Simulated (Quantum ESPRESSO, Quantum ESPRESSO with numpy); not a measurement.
# What limits the mobility in CaS (Oldhamite)

Estimate the carrier mobilities of CaS (Oldhamite) from masses, dielectric constants, phonons and deformation potentials.

Calculated with Quantum ESPRESSO 7.5; DFT PBE, scalar-relativistic, plane waves, GBRV ultrasoft pseudopotentials.

This is a report of a sequence of runs, with most program output left out.

The database entry behind the starting cell differs from later determinations by our own check (0.1 to 0.3 % short, probably kX units), so it need not match the best structure at ambient conditions.

## (1) Starting point

The structure is cubic, space group Fm-3m (No. 225). The conventional cell has a = 5.686 Å, b = 5.686 Å, c = 5.686 Å, α = 90.00°, β = 90.00°, γ = 90.00°. Nearest to Ca lie 6 S at 2.84 Å. Nearest to S lie 6 Ca at 2.84 Å. Farther neighbours and most contacts between anions are not listed.

## (2) Ground state

The self-consistent density of the unstrained cell, on which its band runs build.

Input file scf.in:

```
&CONTROL
  calculation = 'scf'
  prefix      = 'x'
  outdir      = './tmp'
  pseudo_dir  = './pseudo'
  tprnfor     = .true.
  tstress     = .true.
/
&SYSTEM
  ibrav       = 0
  nat         = 2
  ntyp        = 2
  ecutwfc     = 40.0
  ecutrho     = 240.0
  occupations = 'fixed'
  nbnd        = 10
/
&ELECTRONS
  conv_thr         = 1.0d-12
  mixing_beta      = 0.7
  electron_maxstep = 100
/
ATOMIC_SPECIES
 Ca     40.0780  Ca.upf
 S      32.0600  S.upf
CELL_PARAMETERS angstrom
     0.000000000    2.843000000    2.843000000
     2.843000000    0.000000000    2.843000000
     2.843000000    2.843000000    0.000000000
ATOMIC_POSITIONS crystal
 Ca     0.000000000   0.000000000   0.000000000
 S      0.500000000   0.500000000   0.500000000
K_POINTS automatic
 8 8 8 0 0 0
```

Launch:

```
> OMP_NUM_THREADS=1 mpirun -n 4 pw.x -nk 4 -in scf.in > scf.out
```

Elapsed: 3.9 s, on 4 MPI ranks of Arm Neoverse V2, shared host; peak memory 0.08 GiB.

Numbers from this step:

```yaml
free_energy: -1351.6152 eV
energy_per_atom: -675.8076 eV
volume_per_atom: 22.98 Å³
pressure: 0.743 GPa
gap_on_the_ground_state_mesh: 2.355 eV
```

At this level the gap is 2.35 eV on the k-mesh of the self-consistent run, which can miss the band edges.

## (3) Curvature at the band edges

The curvature is taken from levels at small steps around each extremum, in 13 directions and at two step lengths.

Input file bands.in:

```
&CONTROL
  verbosity = 'high'
  calculation = 'bands'
  prefix      = 'x'
  outdir      = './tmp'
  pseudo_dir  = './pseudo'
/
&SYSTEM
  nbnd = 16
  ibrav       = 0
  nat         = 2
  ntyp        = 2
  ecutwfc     = 40.0
  ecutrho     = 240.0
  occupations = 'fixed'
/
&ELECTRONS
  diago_full_acc = .true.
  diago_thr_init = 1.0d-9
  conv_thr         = 1.0d-12
  mixing_beta      = 0.7
  electron_maxstep = 100
/
ATOMIC_SPECIES
 Ca     40.0780  Ca.upf
 S      32.0600  S.upf
CELL_PARAMETERS angstrom
     0.000000000    2.843000000    2.843000000
     2.843000000    0.000000000    2.843000000
     2.843000000    2.843000000    0.000000000
ATOMIC_POSITIONS crystal
 Ca     0.000000000   0.000000000   0.000000000
 S      0.500000000   0.500000000   0.500000000
K_POINTS crystal
 106
   0.000000000 -0.500000000 -0.500000000 1
   0.000000000 -0.481900900 -0.481900900 1
   0.018099100 -0.500000000 -0.481900900 1
   0.018099100 -0.481900900 -0.500000000 1
   0.012797996 -0.487202004 -0.474404007 1
  -0.012797996 -0.487202004 -0.500000000 1
   0.012797996 -0.474404007 -0.487202004 1
  -0.012797996 -0.500000000 -0.487202004 1
      [... 98 more points cut here ...]
```

Launch:

```
> OMP_NUM_THREADS=1 mpirun -n 4 pw.x -nk 4 -in bands.in > bands.out
```

Run time: 5.3 s. Hardware: 4 MPI ranks; peak memory 0.09 GiB.

This step gave:

| Item | Value |
| --- | --- |
| gap | 2.355 eV |
| least direct gap at the extrema | 3.164 eV |

Principal masses from central differences at 0.008 and 0.03 1/Å; none where several bands meet, where no mass tensor could be fitted or where the gap at the point is too small for a parabola; 0.04 and 0.08 1/Å away from Γ, extrapolated to zero step, since the plane-wave count jumps with k. Band extrema:

| band | point | k1 | k2 | k3 | valleys in the zone | degeneracy | E - E_VBM (eV) | direct gap there (eV) | m1 (m_e) | m2 (m_e) | m3 (m_e) | DOS mass of one valley (m_e) | conductivity mass (m_e) | non-parabolicity (1/eV) |
| --- | --- | --- | --- | --- | --- | --- | --- | --- | --- | --- | --- | --- | --- | --- |
| conduction | X | 0 | -0.5 | -0.5 | 3 | 1 | 2.355 | 3.164 | 0.311 | 0.311 | 1.42 | 0.516 | 0.42 | - |
| valence | Γ | 0 | 0 | 0 | 1 | 3 | 0 | 4.166 | - | - | - | - | - | - |

The refined gap is 2.355 eV, within a few meV of the value on the ground-state mesh. The valence top is threefold here, which spin–orbit coupling would split.

## (4) Deformation potentials

Levels of different cells share no zero. Differences between bands need none; single edges are taken against the potential at the nuclei and a deep semicore band.

This step: DFT PBE, scalar-relativistic, plane waves, GBRV ultrasoft pseudopotentials (Quantum ESPRESSO with numpy post-processing).

Numbers from this step:

```
bulk modulus                            : 60.3 GPa
conduction volume potential             : 5.813 eV, from the deepest semicore band
valence volume potential                : 3.555 eV, from the deepest semicore band
C11                                     : 131.3 GPa
C12                                     : 24.7 GPa
C44                                     : 33.8 GPa
shear deformation potential b           : -0.249 eV (Bir-Pikus, valence band at Γ)
shear deformation potential d           : -2.968 eV (Bir-Pikus, valence band at Γ)
Ξu of the X valleys                     : 0.546 eV, Herring-Vogt Xi_u of that conduction valley
effective acoustic potentials           : 5.83, 5.01 eV, electrons and holes, as the scattering model takes them: the volume part, with a shear part where a uniaxial potential or b and d were obtained; below cubic symmetry the r.m.s. over the strain directions that were run, each counted once
volume deformation potential of the gap : 2.259 eV, dE_gap/dlnV
pressure coefficient of the gap         : -37.4 meV/GPa
```

Central differences at +-0.01; hydro per unit volume strain; trig: xy = yz = xz; mean over a degenerate set; potential at the nuclei: smooth potential under a Gaussian of 0.2 Å, mean over atoms; neither reference gives absolute potentials. Deformation, by row:

| strain | band | point | kx (Å⁻¹) | ky (Å⁻¹) | kz (Å⁻¹) | dE/d(strain), from the electrostatic potential at the nuclei (eV) | the same from the deepest semicore band (eV) | lowest branch less the mean (eV) | highest branch less the mean (eV) |
| --- | --- | --- | --- | --- | --- | --- | --- | --- | --- |
| hydro | conduction | X | -1.105 | 0 | 0 | 4.359 | 5.813 | - | - |
| hydro | valence | Γ | 0 | 0 | 0 | 2.1 | 3.555 | 0 | 0 |
| zz | conduction | X | -1.105 | 0 | 0 | 4.177 | 5.634 | - | - |
| zz | conduction | X | 0 | 0 | -1.105 | 4.724 | 6.18 | - | - |
| zz | valence | Γ | 0 | 0 | 0 | 2.099 | 3.556 | -0.499 | 0.249 |
| trig | conduction | X | -1.105 | 0 | 0 | -0.019 | -0.015 | - | - |
| trig | valence | Γ | 0 | 0 | 0 | 0.004 | 0.008 | -10.28 | 5.14 |

One per cent more volume, by uniform scaling, moves the gap of 2.35 eV by +23 meV.

## (5) Zone-centre phonons and dielectric response

The response to fields and displacements at Γ gives ε∞, the Born charges and the optical modes.

This step: DFT PBE, scalar-relativistic, plane waves, GBRV ultrasoft pseudopotentials (Quantum ESPRESSO 7.5).

Input file ph.in:

```
phonons
&INPUTPH
  prefix = 'x'
  outdir = './tmp'
  fildyn = 'g.dyn'
  tr2_ph = 1.0d-16
  epsil  = .true.
/
0.000000000 0.000000000 0.000000000
```

scf.in is that of step 2.

Launch:

```
> OMP_NUM_THREADS=1 mpirun -n 4 ph.x -nk 4 -in ph.in > ph.out
```

Run time: 38 s. Hardware: 4 MPI ranks; peak memory 0.37 GiB.

Numbers from this step:

```
Γ frequencies : -6.75, -6.75, -6.75, 221.1, 221.1, 221.1 cm⁻¹ (negative: imaginary), no sum rule, no LO-TO term
Γ symmetry    : T_1u G_15 G_4- I, T_1u G_15 G_4- I, T_1u G_15 G_4- I, T_1u G_15 G_4- I, T_1u G_15 G_4- I, T_1u G_15 G_4- I
```

ε∞:

```
5.03 0.00 0.00
0.00 5.03 0.00
0.00 0.00 5.03
```

Born charge (rows field, columns displacement), before the sum rule (e), principal values of the symmetric part by kind of site:

| atom | atoms with these values | low | middle | high | mean |
| --- | --- | --- | --- | --- | --- |
| Ca1 | 1 | 2.36 | 2.36 | 2.36 | 2.36 |
| S2 | 1 | -2.37 | -2.37 | -2.37 | -2.37 |

In full for Ca1:

```
2.36 0.00 0.00
0.00 2.36 0.00
0.00 0.00 2.36
```

Normalised displacements of the dynamical-matrix file; no sum rule. Modes at Γ, with each element's share of the kinetic energy (negative means imaginary):

| mode | frequency (cm⁻¹) | symmetry | Ca % | S % |
| --- | --- | --- | --- | --- |
| 1 | -6.7 | T_1u G_15 G_4- I | 55 | 45 |
| 2 | -6.7 | T_1u G_15 G_4- I | 55 | 45 |
| 3 | -6.7 | T_1u G_15 G_4- I | 55 | 45 |
| 4 | 221.1 | T_1u G_15 G_4- I | 45 | 55 |
| 5 | 221.1 | T_1u G_15 G_4- I | 45 | 55 |
| 6 | 221.1 | T_1u G_15 G_4- I | 45 | 55 |

Displacements in mode 6 (221.1 cm⁻¹), the largest set to 1:
```
Ca1  0.19 -0.20 -0.80
S2  -0.23  0.25  1.00
```

The ε∞ is isotropic, 5.03. Mean Born charge (rows field, columns displacement), before the sum rule: Ca1 2.36, S2 -2.37 e.

## (6) dynmat.x

The dynamical matrix is diagonalised with the sum rule, and the modes' dipoles give the ionic part of the static constant.

Input file dynmat.in:

```
&INPUT
  fildyn = 'g.dyn'
  asr    = 'simple'
  fileig = 'dynmat.eig'
  lperm  = .true.
/
```

Launch:

```
> dynmat.x -in dynmat.in > dynmat.out
```

Run time: 0.47 s. Hardware: 1 thread; peak memory 0.37 GiB.

This step gave:

- frequencies: 0, 0, 0, 221.3, 221.3, 221.3 cm⁻¹

Unit eigenvectors of the mass-weighted matrix after the sum rule; no LO-TO term. Modes at Γ, with each element's share of the kinetic energy:

| mode | frequency (cm⁻¹) | symmetry | Ca % | S % |
| --- | --- | --- | --- | --- |
| 1 | 0.0 | T_1u G_15 G_4- I | 56 | 44 |
| 2 | 0.0 | T_1u G_15 G_4- I | 56 | 44 |
| 3 | 0.0 | T_1u G_15 G_4- I | 56 | 44 |
| 4 | 221.3 | T_1u G_15 G_4- I | 44 | 56 |
| 5 | 221.3 | T_1u G_15 G_4- I | 44 | 56 |
| 6 | 221.3 | T_1u G_15 G_4- I | 44 | 56 |

Each mode apart, no LO-TO term. Lines of the infrared spectrum (strongest = 100):

| position (cm⁻¹) | lines merged | label | IR intensity, relative |
| --- | --- | --- | --- |
| 221 | 3 | T_1u G_15 G_4- I | 100 |

ε₀ (ions relaxed, fixed cell):

```
11.89  0.00  0.00
 0.00 11.89  0.00
 0.00  0.00 11.89
```

The highest mode in this list at Γ, 221.3 cm⁻¹, has its largest share on S (56 % of the kinetic energy). The infrared spectrum is led by the line at 221 cm⁻¹ (T_1u G_15 G_4- I).

## (7) Zone-centre modes with the field of longitudinal waves

Input file dynmat.in:

```
&INPUT
  fildyn = 'g.dyn'
  asr    = 'simple'
  fileig = 'dynmat.eig'
  q(1)   = 1.0
  q(2)   = 0.0
  q(3)   = 0.0
/
```

Launch:

```
> dynmat.x -in dynmat.in > dynmat.out
```

Wall time 0.47 s (1 thread); peak memory 0.37 GiB.

This step gave:

```
frequencies : 0, 0, 0, 221.3, 221.3, 340.3 cm⁻¹
```

## (8) Models fed with these numbers

The masses and dielectric data now enter closed formulas: Feynman's polaron for polar coupling, and, with the potentials and the stiffness, relaxation times for acoustic, polar and impurity scattering.

This step: DFT PBE, scalar-relativistic, plane waves, GBRV ultrasoft pseudopotentials (Quantum ESPRESSO with numpy post-processing).

Numbers from this step:

| Item | Value |
| --- | --- |
| electron hydrogenic level | 40.5 meV, effective-mass donor or acceptor, conductivity mass and static constant |
| electron bohr radius | 15 Å |
| hole hydrogenic level | 83.6 meV, effective-mass donor or acceptor, conductivity mass and static constant |
| hole bohr radius | 7.24 Å |
| Fröhlich estimate of the gap shift | -140.9 meV, zero-point, weak-coupling estimate |
| Wannier exciton binding | 153, 27.3 meV, with eps_inf and with eps_static |

Parabolic valleys; elastic rates added, polar scattering with in-scattering (Rode's ladder). Electrons at 300 K, model:

| n = N_ionised (cm^-3) | mobility (cm²/Vs) | \|S\| (uV/K) | conductivity (S/cm) | power factor (uW/cm K²) |
| --- | --- | --- | --- | --- |
| 1.00e15 | 79.4 | 1053 | 0.0127 | 0.0141 |
| 1.00e16 | 78.9 | 855 | 0.126 | 0.0924 |
| 1.00e17 | 75.8 | 659 | 1.21 | 0.528 |
| 1.00e18 | 65.7 | 469 | 10.5 | 2.31 |
| 1.00e19 | 53 | 283 | 84.9 | 6.8 |
| 1.00e20 | 46.2 | 123 | 741 | 11.2 |

Parabolic valleys; elastic rates added, polar scattering with in-scattering (Rode's ladder). Holes at 300 K, model:

| n = N_ionised (cm^-3) | mobility (cm²/Vs) | \|S\| (uV/K) | conductivity (S/cm) | power factor (uW/cm K²) |
| --- | --- | --- | --- | --- |
| 1.00e15 | 30.3 | 1111 | 0.00485 | 0.00599 |
| 1.00e16 | 30.1 | 913 | 0.0483 | 0.0403 |
| 1.00e17 | 29.3 | 717 | 0.469 | 0.241 |
| 1.00e18 | 26.1 | 525 | 4.18 | 1.15 |
| 1.00e19 | 21.1 | 338 | 33.8 | 3.87 |
| 1.00e20 | 18.3 | 162 | 293 | 7.69 |

Isotropic Froehlich model, one effective LO mode; binding, v, w, mass and radius near 0 K, while the mobility takes v and w at 300 K. Polarons, by row:

| carrier | Froehlich alpha | alpha hw (meV) | Feynman binding energy (meV) | v | w | model mass v²/w² (band masses) | radius (Å) | Hellwarth mobility at 300 K (cm²/Vs) |
| --- | --- | --- | --- | --- | --- | --- | --- | --- |
| electron | 1.48 | 62.5 | 64 | 3.12 | 2.75 | 1.29 | 27.3 | 45.3 |
| hole | 1.86 | 78.4 | 80.8 | 3.18 | 2.69 | 1.39 | 19.3 | 16 |

300 K, model. Table of mobility by carriers; values in cm²/Vs:

| carriers (cm^-3) | electron, mobility | hole, mobility |
| --- | --- | --- |
| 1.0e15 | 79.4 | 30.3 |
| 1.0e16 | 78.9 | 30.1 |
| 1.0e17 | 75.8 | 29.3 |
| 1.0e18 | 65.7 | 26.1 |
| 1.0e19 | 53 | 21.1 |
| 1.0e20 | 46.2 | 18.3 |

Models at n = N_ionised = 1e16 cm^-3; no intervalley or optical deformation scattering. Table of electron mobility by temperature; values in cm²/Vs:

| temperature (K) | Hellwarth polaron | acoustic | polar optical | impurity | total |
| --- | --- | --- | --- | --- | --- |
| 100 | 575 | 6940 | 3410 | 13700 | 1640 |
| 150 | 154 | 3780 | 591 | 22100 | 466 |
| 200 | 82.7 | 2450 | 229 | 31300 | 201 |
| 300 | 45.3 | 1340 | 85.1 | 51700 | 78.9 |
| 400 | 33.6 | 868 | 52.4 | 74200 | 49 |
| 500 | 27.9 | 621 | 39.8 | 98500 | 37.1 |
| 700 | 22.2 | 375 | 29.5 | 1.5e5 | 26.9 |

Models at n = N_ionised = 1e16 cm^-3; no intervalley or optical deformation scattering. The hole mobility by temperature; values in cm²/Vs:

| temperature (K) | Hellwarth polaron | acoustic | polar optical | impurity | total |
| --- | --- | --- | --- | --- | --- |
| 100 | 203 | 2300 | 1310 | 7730 | 643 |
| 150 | 54.3 | 1250 | 228 | 12600 | 178 |
| 200 | 29.1 | 815 | 88.2 | 17900 | 76.8 |
| 300 | 16 | 443 | 32.8 | 29700 | 30.1 |
| 400 | 12 | 288 | 20.2 | 42800 | 18.7 |
| 500 | 10 | 206 | 15.3 | 56900 | 14.1 |
| 700 | 8.05 | 124 | 11.4 | 88000 | 10.2 |

Formulas: α = (e²/4πε₀ħ)(1/ε∞ − 1/ε₀)√(m/2ħω) with the density-of-states mass of one valley; Feynman's variational v and w at temperature (Ōsaka), with Hellwarth's mobility on the conductivity mass; acoustic rate ∝ D² kT g(E)/C; Brooks–Herring impurities; elastic rates added at each energy, and the polar term solved with its in-scattering on Rode's ladder of energies E ± ħω; hydrogenic level 13.6 eV · m/ε₀² on the conductivity mass. The relaxation-time rows were computed again from the same inputs, since a first pass had left out the in-scattering and read low.

The models took:

| Item | Value |
| --- | --- |
| masses from | DFT PBE, scalar-relativistic, plane waves, GBRV ultrasoft pseudopotentials  |
| coupling from | DFT PBE, scalar-relativistic, plane waves, GBRV ultrasoft pseudopotentials  |
| ε∞ | 5.026  |
| ε static | 11.89  |
| LO energy | 42.19 meV, effective (Hellwarth-Biaggio B) |
| longitudinal modulus | 115.7 GPa |
| potential reference | deepest semicore band  |
| electron DOS mass | 0.516 m_e, one valley and band |
| electron conductivity mass | 0.42 m_e |
| electron valleys or bands | 3  |
| electron deformation potential | 5.83 eV (0.5 at least) |
| hole DOS mass | 0.812 m_e, one valley and band |
| hole conductivity mass | 0.868 m_e |
| hole valleys or bands | 3  |
| hole deformation potential | 5.01 eV (0.5 at least) |

## (9) Results

| Quantity | Value |
| --- | --- |
| electron polaron | α = 1.48, binding 64 meV, Hellwarth mobility (polar modes) 45.3 cm²/Vs at 300 K |
| hole polaron | α = 1.86, binding 80.8 meV, Hellwarth mobility (polar modes) 16 cm²/Vs at 300 K |
| electron mobility, model, 300 K, 1e17 cm⁻³ | 75.8 cm²/Vs |
| hole mobility, model, 300 K, 1e17 cm⁻³ | 29.3 cm²/Vs |
| electron hydrogenic level | 40.5 meV, effective-mass donor or acceptor, conductivity mass and static constant |
| electron bohr radius | 15 Å |
| hole hydrogenic level | 83.6 meV, effective-mass donor or acceptor, conductivity mass and static constant |
| hole bohr radius | 7.24 Å |
| Fröhlich estimate of the gap shift | -140.9 meV, zero-point, weak-coupling estimate |
| Wannier exciton binding | 153, 27.3 meV, with eps_inf and with eps_static |

**Reading.** The relaxation-time mobilities include in-scattering, computed again from the inputs after a first pass without it. Both carriers couple with intermediate strength, and form large polarons of raised mass. The continuum model cannot tell whether a carrier traps itself on a few atoms, as holes do in many halides and oxides. Two models stand side by side: the polaron model dresses the carrier and counts polar modes alone, while the relaxation-time model keeps the bare mass and adds acoustic and impurity scattering, so their mobilities need not agree. Hellwarth's formula also reads low where kT is well under the phonon energy, by about 3kT/2ħω. For electrons at 300 K and 1e16 cm⁻³ the polar optical scattering limits the model's mobility. For holes at 300 K and 1e16 cm⁻³ the polar optical scattering limits the model's mobility. These are closed-form models on parabolic, isotropic bands, good for trends. They leave out intervalley, optical deformation and piezoelectric scattering, so where polar coupling is weak the mobilities can be several times too high, for holes up to ten times. Semilocal functionals usually give gaps that are too small, and light masses that are too light along with them. Without spin–orbit coupling the valence top is threefold; the coupling would split off one band and change the heavy-hole masses.

[Launcher and loader lines and one remark on files are left out of these logs.]

[Logs are printed without paths, hosts, clocks, repeated set-up lines and the standing remarks that a program may print on its own settings, such as how far it seeks lower states.]

[Hosts, paths, dates, database ids (printed as entryN), source tags and the programs' standing remarks are cut or masked in the printed files.]
